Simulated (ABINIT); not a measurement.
# Au (Gold): phonons and their coupling to the electrons, part 2 of 5

Wanted: the coupling constant λ of Au (Gold) at ambient pressure.

ABINIT 10.8.3; DFT PBEsol, scalar-relativistic, plane waves, PseudoDojo norm-conserving pseudopotentials.

So far. Step 3 (Relaxation): The volume changes by +0.8 % in this run and stands +0.8 % from the first cell. Step 4 (Ground state): The cell stands at -1.6 GPa: the relaxation ran with a smoothed and higher cutoff, and the difference is a stress of the finite basis. The relaxed cell has a = 4.080 Å (conventional setting).

The database entry behind the starting cell differs from later determinations by our own check (0.1 to 0.3 % short, probably kX units), so it need not match the best structure at ambient conditions.

## Step 5: Linear response at Γ

At q = 0 one unit cell holds all displacements. The response is solved for single atoms along the cell's directions, and symmetry skips those that follow from others. The crystal is treated as a metal, which screens a static field, so no field response is asked.

File dfpt_gamma.abi:

```

# common to the responses
getwfk_filepath "gso_WFK"
kptopt 2
nqpt 1
qpt 0.0 0.0 0.0
asr 0
chneut 0

# displacements
rfphon 1
rfatpol 1 1
rfdir 1 1 1
tolvrs 1.0d-10
prtwf 0
prtpot 1

# basis, mesh and filling
ecut 32.0
ngkpt 12 12 12
nshiftk 1
shiftk 0.0 0.0 0.0
istwfk *1
occopt 7
tsmear 0.01
nband 16
nstep 100
diemac 1000000.0
prtebands 0
prtgsr 0

# cell and atoms
acell 5.452298281 5.452298281 5.452298281
rprim 
    0.0 0.7071067812 0.7071067812
    0.7071067812 0.0 0.7071067812
    0.7071067812 0.7071067812 0.0
ntypat 1
znucl 79
natom 1
typat 1
xred 
    0.0 0.0 0.0
pp_dirpath "./pseudo"
pseudos "Au.upf"
```

Started as:

```sh
> OMP_NUM_THREADS=1 mpirun -n 8 abinit dfpt_gamma.abi > dfpt_gamma.log
```

Numbers of over 12 decimals in the logs are rounded to 6 here.

dfpt_gamma.abo, the main output file:

```text
[banners, grids, parts of the stress and lines that vanish by symmetry left out]
- input  file    -> dfpt_gamma.abi
- output file    -> dfpt_gamma.abo
- root for input  files -> dfpt_gammai
- root for output files -> dfpt_gammao

 Symmetries : space group Fm -3 m (#225); Bravais cF (face-center cubic)
================================================================================
 Values of the parameters that define the memory need of the present run (RF).
     intxc =       0      iscf =       7    lmnmax =       7     lnmax =       7
     mgfft =      30  mpssoang =       4    mqgrid =    3001     natom =       1
  nloc_mem =       1    nspden =       1   nspinor =       1    nsppol =       1
      nsym =      48    n1xccc =    2501    ntypat =       1    occopt =       7
   xclevel =       2
-    mband =          16        mffmem =           1         mkmem =         109
-   mkqmem =         109        mk1mem =         109           mpw =        1004
      nfft =       27000          nkpt =         868
- my_mband =          16
================================================================================
================================================================================

--------------------------------------------------------------------------------
------------- Echo of variables that govern the present computation ------------
--------------------------------------------------------------------------------
-
- outvars: echo of selected default values
-   iomode0 =  0 , fftalg0 =312 , wfoptalg0 =  0
-
- outvars: echo of global parameters not present in the input file
-  max_nthreads =    1
-
 -outvars: echo values of preprocessed input variables --------
            acell      5.4522982810E+00  5.4522982810E+00  5.4522982810E+00 Bohr
              amu      1.96966540E+02
              asr           0
           chneut           0
             ecut      3.20000000E+01 Hartree
-          fftalg         312
           istwfk        1    0    0    0    0    0    1    0    0    0
                         0    0    0    0    0    0    0    0    0    0
                         0    0    0    0    0    0    0    0    0    0
                         0    0    0    0    0    0    0    0    0    0
                         0    0    0    0    0    0    0    0    0    0
                       outvar_i_n : Printing only first  50 k-points.
              ixc     -116133
              kpt      0.00000000E+00  0.00000000E+00  0.00000000E+00
                       8.33333333E-02  0.00000000E+00  0.00000000E+00
                       1.66666667E-01  0.00000000E+00  0.00000000E+00
                       2.50000000E-01  0.00000000E+00  0.00000000E+00
                       [...]
                       outvar_i_n : Printing only first  50 k-points.
           kptopt           2
         kptrlatt       12    0    0      0   12    0      0    0   12
          kptrlen      6.54275794E+01
P           mkmem         109
P          mkqmem         109
P          mk1mem         109
            natom           1
            nband          16
           nbdbuf           2
            ngfft          30      30      30
             nkpt         868
             nqpt           1
            nstep         100
             nsym          48
           ntypat           1
              occ      2.000000  2.000000  2.000000  2.000000  2.000000  2.000000
                       2.000000  2.000000  2.000000  1.000000  0.000000  0.000000
                       0.000000  0.000000  0.000000  0.000000
                       2.000000  2.000000  2.000000  2.000000  2.000000  2.000000
                       [...]
                       prtocc : prtvol=0, do not print more k-points.
           occopt           7
        optdriver           1
        prtebands           0
           prtgsr           0
           prtpot           1
            prtwf           0
           rfphon           1
            rprim      0.0000000000E+00  7.0710678120E-01  7.0710678120E-01
                       7.0710678120E-01  0.0000000000E+00  7.0710678120E-01
                       7.0710678120E-01  7.0710678120E-01  0.0000000000E+00
          spgroup         225
           symrel      1  0  0   0  1  0   0  0  1      -1  0  0   0 -1  0   0  0 -1
                       0 -1  1   0 -1  0   1 -1  0       0  1 -1   0  1  0  -1  1  0
                      -1  0  0  -1  0  1  -1  1  0       1  0  0   1  0 -1   1 -1  0
                       0  1 -1   1  0 -1   0  0 -1       0 -1  1  -1  0  1   0  0  1
                       [...]
           tolvrs      1.00000000E-10
            typat      1
              wtk        0.00058    0.00116    0.00116    0.00116    0.00116    0.00116
                         0.00058    0.00116    0.00116    0.00116    0.00116    0.00116
                         0.00116    0.00116    0.00116    0.00116    0.00116    0.00116
                         0.00116    0.00116    0.00116    0.00116    0.00116    0.00116
                       [...]
                       outvars : Printing only first  50 k-points.
            znucl       79.00000

================================================================================

 chkinp: Checking input parameters for consistency.

================================================================================
== DATASET  1 ==================================================================
-   mpi_nproc: 8, omp_nthreads: 1 (-1 if OMP is not activated)

--- !DatasetInfo
iteration_state: {dtset: 1, }
dimensions: {natom: 1, nkpt: 868, mband: 16, nsppol: 1, nspinor: 1, nspden: 1, mpw: 1004, }
cutoff_energies: {ecut:  32.0, pawecutdg:  -1.0, }
electrons: {nelect:   1.90000000E+01, charge:   0.00000000E+00, occopt:   7.00000000E+00, tsmear:   1.00000000E-02, }
meta: {optdriver: 1, rfphon: 1, }
...

 mkfilename: getwfk from: gso_WFK

 Real(R)+Recip(G) space primitive vectors, cartesian coordinates (Bohr,Bohr^-1):
 R(1)=  0.0000000  3.8553571  3.8553571  G(1)= -0.1296897  0.1296897  0.1296897
 R(2)=  3.8553571  0.0000000  3.8553571  G(2)=  0.1296897 -0.1296897  0.1296897
 R(3)=  3.8553571  3.8553571  0.0000000  G(3)=  0.1296897  0.1296897 -0.1296897
 Unit cell volume ucvol=  1.1461035E+02 bohr^3
 Angles (23,13,12)=  6.00000000E+01  6.00000000E+01  6.00000000E+01 degrees
 setup1 : take into account q-point for computing boxcut.

 getcut: wavevector=  0.0000  0.0000  0.0000  ngfft=  30  30  30
         ecut(hartree)=     32.000   => boxcut(ratio)=   2.16313

--- Pseudopotential description ------------------------------------------------
- pspini: atom type   1  psp file is ./pseudo/Au.upf

   6.12166457E+02                                ecore*ucvol(ha*bohr**3)
--------------------------------------------------------------------------------

 ==>  initialize data related to q vector <==

 The list of irreducible perturbations for this q vector is:
    1)    idir= 1    ipert=   1

================================================================================

 The perturbation idir=   2  ipert=   1 is
 symmetric of a previously calculated perturbation.
 So, its SCF calculation is not needed.

 The perturbation idir=   3  ipert=   1 is
 symmetric of a previously calculated perturbation.
 So, its SCF calculation is not needed.

--------------------------------------------------------------------------------
 Perturbation wavevector (in red.coord.)   0.000000  0.000000  0.000000
 Perturbation : displacement of atom   1   along direction   1
 Found     4 symmetries that leave the perturbation invariant.
 symkpt : the number of k-points, thanks to the symmetries,
 is reduced to   280 .

--------------------------------------------------------------------------------

--------------------------------------------------------------------------------

 dfpt_looppert : total number of electrons, from k and k+q
  fully or partially occupied states are    1.900000E+01 and    1.900000E+01.
 Initialisation of the first-order wave-functions :
  ireadwf=   0

--- !BeginCycle
iteration_state: {dtset: 1, }
solver: {iscf: 7, nstep: 100, nline: 4, wfoptalg: 0, }
tolerances: {tolvrs: 1.00E-10, }
...

     iter   2DEtotal(Ha)        deltaE(Ha) residm    vres2
-ETOT  1  0.949743     -3.732E+03 7.249E+00 5.811E+02
 ETOT  2  2.42653159537554E-02 -9.255E-01 5.428E-02 5.603E+01
 ETOT  3 -2.41127975812105E-04 -2.451E-02 7.898E-05 1.954E-01
 ETOT  4 -3.70304137220501E-04 -1.292E-04 3.871E-06 6.785E-03
 ETOT  5 -3.72853387204941E-04 -2.549E-06 5.801E-08 1.083E-04
 ETOT  6 -3.72893846076749E-04 -4.046E-08 3.911E-09 7.489E-07
 ETOT  7 -3.72893938390462E-04 -9.231E-11 1.054E-10 2.526E-08
 ETOT  8 -3.72893918836326E-04  1.955E-11 9.517E-12 3.516E-09
 ETOT  9 -3.72893927021778E-04 -8.185E-12 2.272E-13 2.784E-13

 At SCF step    9       vres2   =  2.78E-13 < tolvrs=  1.00E-10 =>converged.
================================================================================

 ----iterations are completed or convergence reached----

 Mean square residual over all n,k,spin=   40.693E-17; max=  22.719E-14

 Thirteen components of 2nd-order total energy (hartree) are
 1,2,3: 0th-order hamiltonian combined with 1st-order wavefunctions
     kin0=   3.49652183E+03 eigvalue=   1.11485408E+02  local=  -1.94065743E+03
 4,5,6: 1st-order hamiltonian combined with 1st and 0th-order wfs
 loc psp =  -5.33300251E+03  Hartree=   1.34270655E+03     xc=  -2.08693601E+02
 note that "loc psp" includes a xc core correction that could be resolved
 7,8,9: eventually, occupation + non-local contributions
    edocc=   2.84135112E+02     enl0=   6.47492920E+02   enl1=  -2.13297906E+03
 1-9 gives the relaxation energy (to be shifted if some occ is /=2.0)
   erelax=  -3.73299079E+03
 10,11,12 Non-relaxation  contributions : frozen-wavefunctions and Ewald
 fr.local=   2.63292576E+03 fr.nonlo=   1.06648918E+03  Ewald=   0.00000000E+00
 13,14 Frozen wf xc core corrections (1) and (2)
 frxc 1  =  -3.23319052E+02  frxc 2 =   3.56894529E+02
 Resulting in :
 2DEtotal=   -0.3728939266E-03 Ha. Also 2DEtotal=   -0.101469606646E-01 eV
    (2DErelax=   -3.7329907855E+03 Ha. 2DEnonrelax=    3.7329904126E+03 Ha)
    (  non-var. 2DEtotal :   -3.7283267255E-04 Ha)

================================================================================

 ---- first-order wavefunction calculations are completed ----

 ==> Compute Derivative Database <==

  2nd-order matrix (non-cartesian coordinates, masses not included,
   asr not included )
     j1       j2             matrix element
  dir pert dir pert     real part     imaginary part

   1    1   1    1        -0.0003728357         0.0000000000
   1    1   2    1        -0.0001864178         0.0000000000
   1    1   3    1        -0.0001864178         0.0000000000
   1    1   2    3         0.0000000000         0.0000000000
   1    1   3    3         0.0000000000         0.0000000000

   2    1   1    1        -0.0001864178         0.0000000000
   2    1   2    1        -0.0003728357         0.0000000000
   2    1   3    1        -0.0001864178         0.0000000000
   2    1   1    3         0.0000000000         0.0000000000
   2    1   3    3         0.0000000000         0.0000000000

   3    1   1    1        -0.0001864178         0.0000000000
   3    1   2    1        -0.0001864178         0.0000000000
   3    1   3    1        -0.0003728357         0.0000000000
   3    1   1    3         0.0000000000         0.0000000000
   3    1   2    3         0.0000000000         0.0000000000

   1    3   2    1         0.0000000000         0.0000000000
   1    3   3    1         0.0000000000         0.0000000000

   2    3   1    1         0.0000000000         0.0000000000
   2    3   3    1         0.0000000000         0.0000000000

   3    3   1    1         0.0000000000         0.0000000000
   3    3   2    1         0.0000000000         0.0000000000

  Dynamical matrix, in cartesian coordinates,
   if specified in the inputs, asr has been imposed
     j1       j2             matrix element
  dir pert dir pert     real part    imaginary part

   1    1   1    1        -0.0000125418         0.0000000000
   1    1   2    1        -0.0000000000         0.0000000000
   1    1   3    1         0.0000000000         0.0000000000

   2    1   1    1        -0.0000000000         0.0000000000
   2    1   2    1        -0.0000125418         0.0000000000
   2    1   3    1         0.0000000000         0.0000000000

   3    1   1    1        -0.0000000000         0.0000000000
   3    1   2    1         0.0000000000         0.0000000000
   3    1   3    1        -0.0000125418         0.0000000000

  Phonon wavevector (reduced coordinates) :  0.00000  0.00000  0.00000
 Phonon energies in Hartree :
  -5.910209E-06 -5.910209E-06 -5.910209E-06
 Phonon frequencies in cm-1    :
- -1.297141E+00 -1.297141E+00 -1.297141E+00

== END DATASET(S) ==============================================================
================================================================================

 -outvars: echo values of variables after computation
            acell      5.4522982810E+00  5.4522982810E+00  5.4522982810E+00 Bohr
           etotal     -3.7289392702E-04
            fcart      0.0000000000E+00  0.0000000000E+00  0.0000000000E+00
           strten      0.0000000000E+00  0.0000000000E+00  0.0000000000E+00
================================================================================
```

Run time: 22 s. Hardware: 8 MPI ranks of Arm Neoverse V1, shared host; 2.9 min of CPU time.

With one atom there are acoustic modes alone, which should vanish; they come out at 1.30 cm⁻¹ in size, the error that the sum rule removes later.

## Step 6: Phonons on a q mesh

Linear response treats each wavevector of the 4×4×4 mesh in the unit cell; the first-order potentials are kept for the electron-phonon matrix elements.

File dfpt_q.abi:

```
ndtset 7

# wavevectors
qpt1 0.25 0.0 0.0
qpt2 0.5 0.0 0.0
qpt3 0.25 0.25 0.0
qpt4 0.5 0.25 0.0
qpt5 -0.25 0.25 0.0
qpt6 0.5 0.5 0.0
qpt7 -0.25 0.5 0.25

# displacements
getwfk_filepath "gso_WFK"
getwfq_filepath "gso_WFK"
kptopt 3
nqpt 1
rfphon 1
rfatpol 1 1
rfdir 1 1 1
tolvrs 1.0d-10
prtwf 0
prtpot 1

# basis, mesh and filling
ecut 32.0
ngkpt 12 12 12
nshiftk 1
shiftk 0.0 0.0 0.0
istwfk *1
occopt 7
tsmear 0.01
nband 16
nstep 100
diemac 1000000.0
prtebands 0
prtgsr 0

# cell and atoms
acell 5.452298281 5.452298281 5.452298281
rprim 
    0.0 0.7071067812 0.7071067812
    0.7071067812 0.0 0.7071067812
    0.7071067812 0.7071067812 0.0
ntypat 1
znucl 79
natom 1
typat 1
xred 
    0.0 0.0 0.0
pp_dirpath "./pseudo"
pseudos "Au.upf"
```

Started as:

```sh
> OMP_NUM_THREADS=1 mpirun -n 8 abinit dfpt_q.abi > dfpt_q.log
```

dfpt_q.abo, the main output file:

```text
[banners, grids, parts of the stress and lines that vanish by symmetry left out]
- input  file    -> dfpt_q.abi
- output file    -> dfpt_q.abo
- root for input  files -> dfpt_qi
[...]
DATASET    1 : space group Fm -3 m (#225); Bravais cF (face-center cubic)
[...]
nfft =       27000          nkpt =        1728
[...]
DATASET    2 : space group Fm -3 m (#225); Bravais cF (face-center cubic)
[...]
nfft =       27000          nkpt =        1728
[...]
DATASET    3 : space group Fm -3 m (#225); Bravais cF (face-center cubic)
[...]
nfft =       27000          nkpt =        1728
[...]
DATASET    4 : space group Fm -3 m (#225); Bravais cF (face-center cubic)
[...]
nfft =       27000          nkpt =        1728
[...]
DATASET    5 : space group Fm -3 m (#225); Bravais cF (face-center cubic)
[...]
nfft =       27000          nkpt =        1728
[...]
DATASET    6 : space group Fm -3 m (#225); Bravais cF (face-center cubic)
[...]
nfft =       27000          nkpt =        1728
[...]
DATASET    7 : space group Fm -3 m (#225); Bravais cF (face-center cubic)
[...]
nfft =       27000          nkpt =        1728
[...]
== DATASET  1 ==================================================================
[...]
cutoff_energies: {ecut:  32.0, pawecutdg:  -1.0, }
[...]
Perturbation : displacement of atom   1   along direction   1
[...]
-ETOT  1   3.007883     -4.487E+03 7.264E+00 1.093E+04
 ETOT  2   1.937988     -1.070E+00 1.509E-02 3.969E+03
 ETOT  3   1.775434     -1.626E-01 4.628E-04 4.421E+02
 ETOT  4   1.746097     -2.934E-02 2.040E-05 2.535E+00
 ETOT  5   1.745843     -2.533E-04 1.044E-07 2.421E-02
[...]
At SCF step   12       vres2   =  8.78E-12 < tolvrs=  1.00E-10 =>converged.
[...]
Perturbation : displacement of atom   1   along direction   2
[...]
-ETOT  1   1.251320     -3.759E+03 7.255E+00 5.776E+02
[...]
At SCF step    9       vres2   =  9.61E-11 < tolvrs=  1.00E-10 =>converged.
[...]
Phonon wavevector (reduced coordinates) :  0.25000  0.00000  0.00000
 Phonon energies in Hartree :
[...]
Phonon frequencies in cm-1    :
-  3.767399E+01  3.767399E+01  1.053961E+02
[...]
== DATASET  2 ==================================================================
[...]
cutoff_energies: {ecut:  32.0, pawecutdg:  -1.0, }
[...]
Perturbation : displacement of atom   1   along direction   1
[...]
-ETOT  1   4.630010     -4.459E+03 7.278E+00 9.364E+02
[...]
At SCF step   10       vres2   =  1.90E-11 < tolvrs=  1.00E-10 =>converged.
[...]
Perturbation : displacement of atom   1   along direction   2
[...]
-ETOT  1   1.710453     -3.785E+03 7.259E+00 5.466E+02
[...]
At SCF step   10       vres2   =  2.68E-12 < tolvrs=  1.00E-10 =>converged.
[...]
Phonon wavevector (reduced coordinates) :  0.50000  0.00000  0.00000
 Phonon energies in Hartree :
[...]
Phonon frequencies in cm-1    :
-  5.981204E+01  5.981204E+01  1.540109E+02
[...]
== DATASET  3 ==================================================================
[...]
cutoff_energies: {ecut:  32.0, pawecutdg:  -1.0, }
[...]
Perturbation : displacement of atom   1   along direction   1
[...]
-ETOT  1   3.032968     -4.272E+03 7.262E+00 1.006E+04
[...]
Phonon wavevector (reduced coordinates) :  0.25000  0.25000  0.00000
 Phonon energies in Hartree :
[...]
Phonon frequencies in cm-1    :
-  5.577881E+01  5.577881E+01  1.100292E+02
[...]
== DATASET  4 ==================================================================
[...]
cutoff_energies: {ecut:  32.0, pawecutdg:  -1.0, }
[...]
Perturbation : displacement of atom   1   along direction   1
[...]
-ETOT  1   4.303947     -4.355E+03 7.276E+00 1.075E+03
[...]
Perturbation : displacement of atom   1   along direction   2
[...]
-ETOT  1   2.680368     -4.009E+03 7.266E+00 8.054E+02
[...]
Perturbation : displacement of atom   1   along direction   3
[...]
-ETOT  1   2.003686     -3.852E+03 7.269E+00 5.701E+02
[...]
Phonon wavevector (reduced coordinates) :  0.50000  0.25000  0.00000
 Phonon energies in Hartree :
[...]
Phonon frequencies in cm-1    :
-  7.068808E+01  8.699104E+01  1.379527E+02
[...]
== DATASET  5 ==================================================================
[...]
cutoff_energies: {ecut:  32.0, pawecutdg:  -1.0, }
[...]
Perturbation : displacement of atom   1   along direction   1
[...]
-ETOT  1   2.846825     -4.091E+03 7.268E+00 1.207E+03
[...]
Perturbation : displacement of atom   1   along direction   3
[...]
-ETOT  1   1.593855     -3.787E+03 7.258E+00 5.539E+02
[...]
Phonon wavevector (reduced coordinates) : -0.25000  0.25000  0.00000
 Phonon energies in Hartree :
[...]
Phonon frequencies in cm-1    :
-  5.531099E+01  8.801419E+01  1.286339E+02
[...]
== DATASET  6 ==================================================================
[...]
cutoff_energies: {ecut:  32.0, pawecutdg:  -1.0, }
[...]
Perturbation : displacement of atom   1   along direction   1
[...]
-ETOT  1   4.115809     -4.223E+03 7.275E+00 5.657E+02
[...]
Phonon wavevector (reduced coordinates) :  0.50000  0.50000  0.00000
 Phonon energies in Hartree :
[...]
Phonon frequencies in cm-1    :
-  8.604694E+01  8.604694E+01  1.493726E+02
[...]
== DATASET  7 ==================================================================
[...]
cutoff_energies: {ecut:  32.0, pawecutdg:  -1.0, }
[...]
Perturbation : displacement of atom   1   along direction   1
[...]
-ETOT  1   3.134895     -4.085E+03 7.273E+00 5.284E+02
[...]
At SCF step   10       vres2   =  1.78E-11 < tolvrs=  1.00E-10 =>converged.
[...]
Perturbation : displacement of atom   1   along direction   2
[...]
-ETOT  1   3.862442     -4.195E+03 7.275E+00 4.750E+02
[...]
ETOT  9   3.075926      7.003E-11 3.238E-14 2.718E-10
 ETOT 10   3.075926     -7.913E-11 6.018E-16 1.342E-12
 At SCF step   10       vres2   =  1.34E-12 < tolvrs=  1.00E-10 =>converged.
[...]
Phonon wavevector (reduced coordinates) : -0.25000  0.50000  0.25000
 Phonon energies in Hartree :
[...]
Phonon frequencies in cm-1    :
-  8.394140E+01  1.178196E+02  1.178196E+02
[...]
fcart7     0.0000000000E+00  0.0000000000E+00  0.0000000000E+00
       
================================================================================
```

Wall time 25 min (8 MPI ranks).

Numbers from this step:

- lowest mode on the q mesh (acoustic ones at the zone centre apart): 37.67 cm⁻¹

Frequencies (cm⁻¹) before the sum rule at the irreducible wavevectors but Γ, which is solved apart; negative means imaginary. Frequencies by wavevector:

```
 q (fractions)  star  mode 1  mode 2  mode 3
      0.25 0 0     8   37.67   37.67   105.4
       0.5 0 0     4   59.81   59.81     154
   0.25 0.25 0     6   55.78   55.78     110
    0.5 0.25 0    24   70.69   86.99   137.9
  -0.25 0.25 0    12   55.31   88.01   128.6
     0.5 0.5 0     3   86.05   86.05   149.4
-0.25 0.5 0.25     6   83.94   117.8   117.8
```

(Part 2 of 5 ends here.)

[Host names and launcher messages were left out of these logs when they were recorded.]

[Logs are printed without paths, hosts, clocks, repeated set-up lines and the standing remarks that a program may print on its own settings, such as how far it seeks lower states.]

[Hosts, paths, dates, database ids (printed as entryN), source tags and the programs' standing remarks are cut or masked in the printed files.]
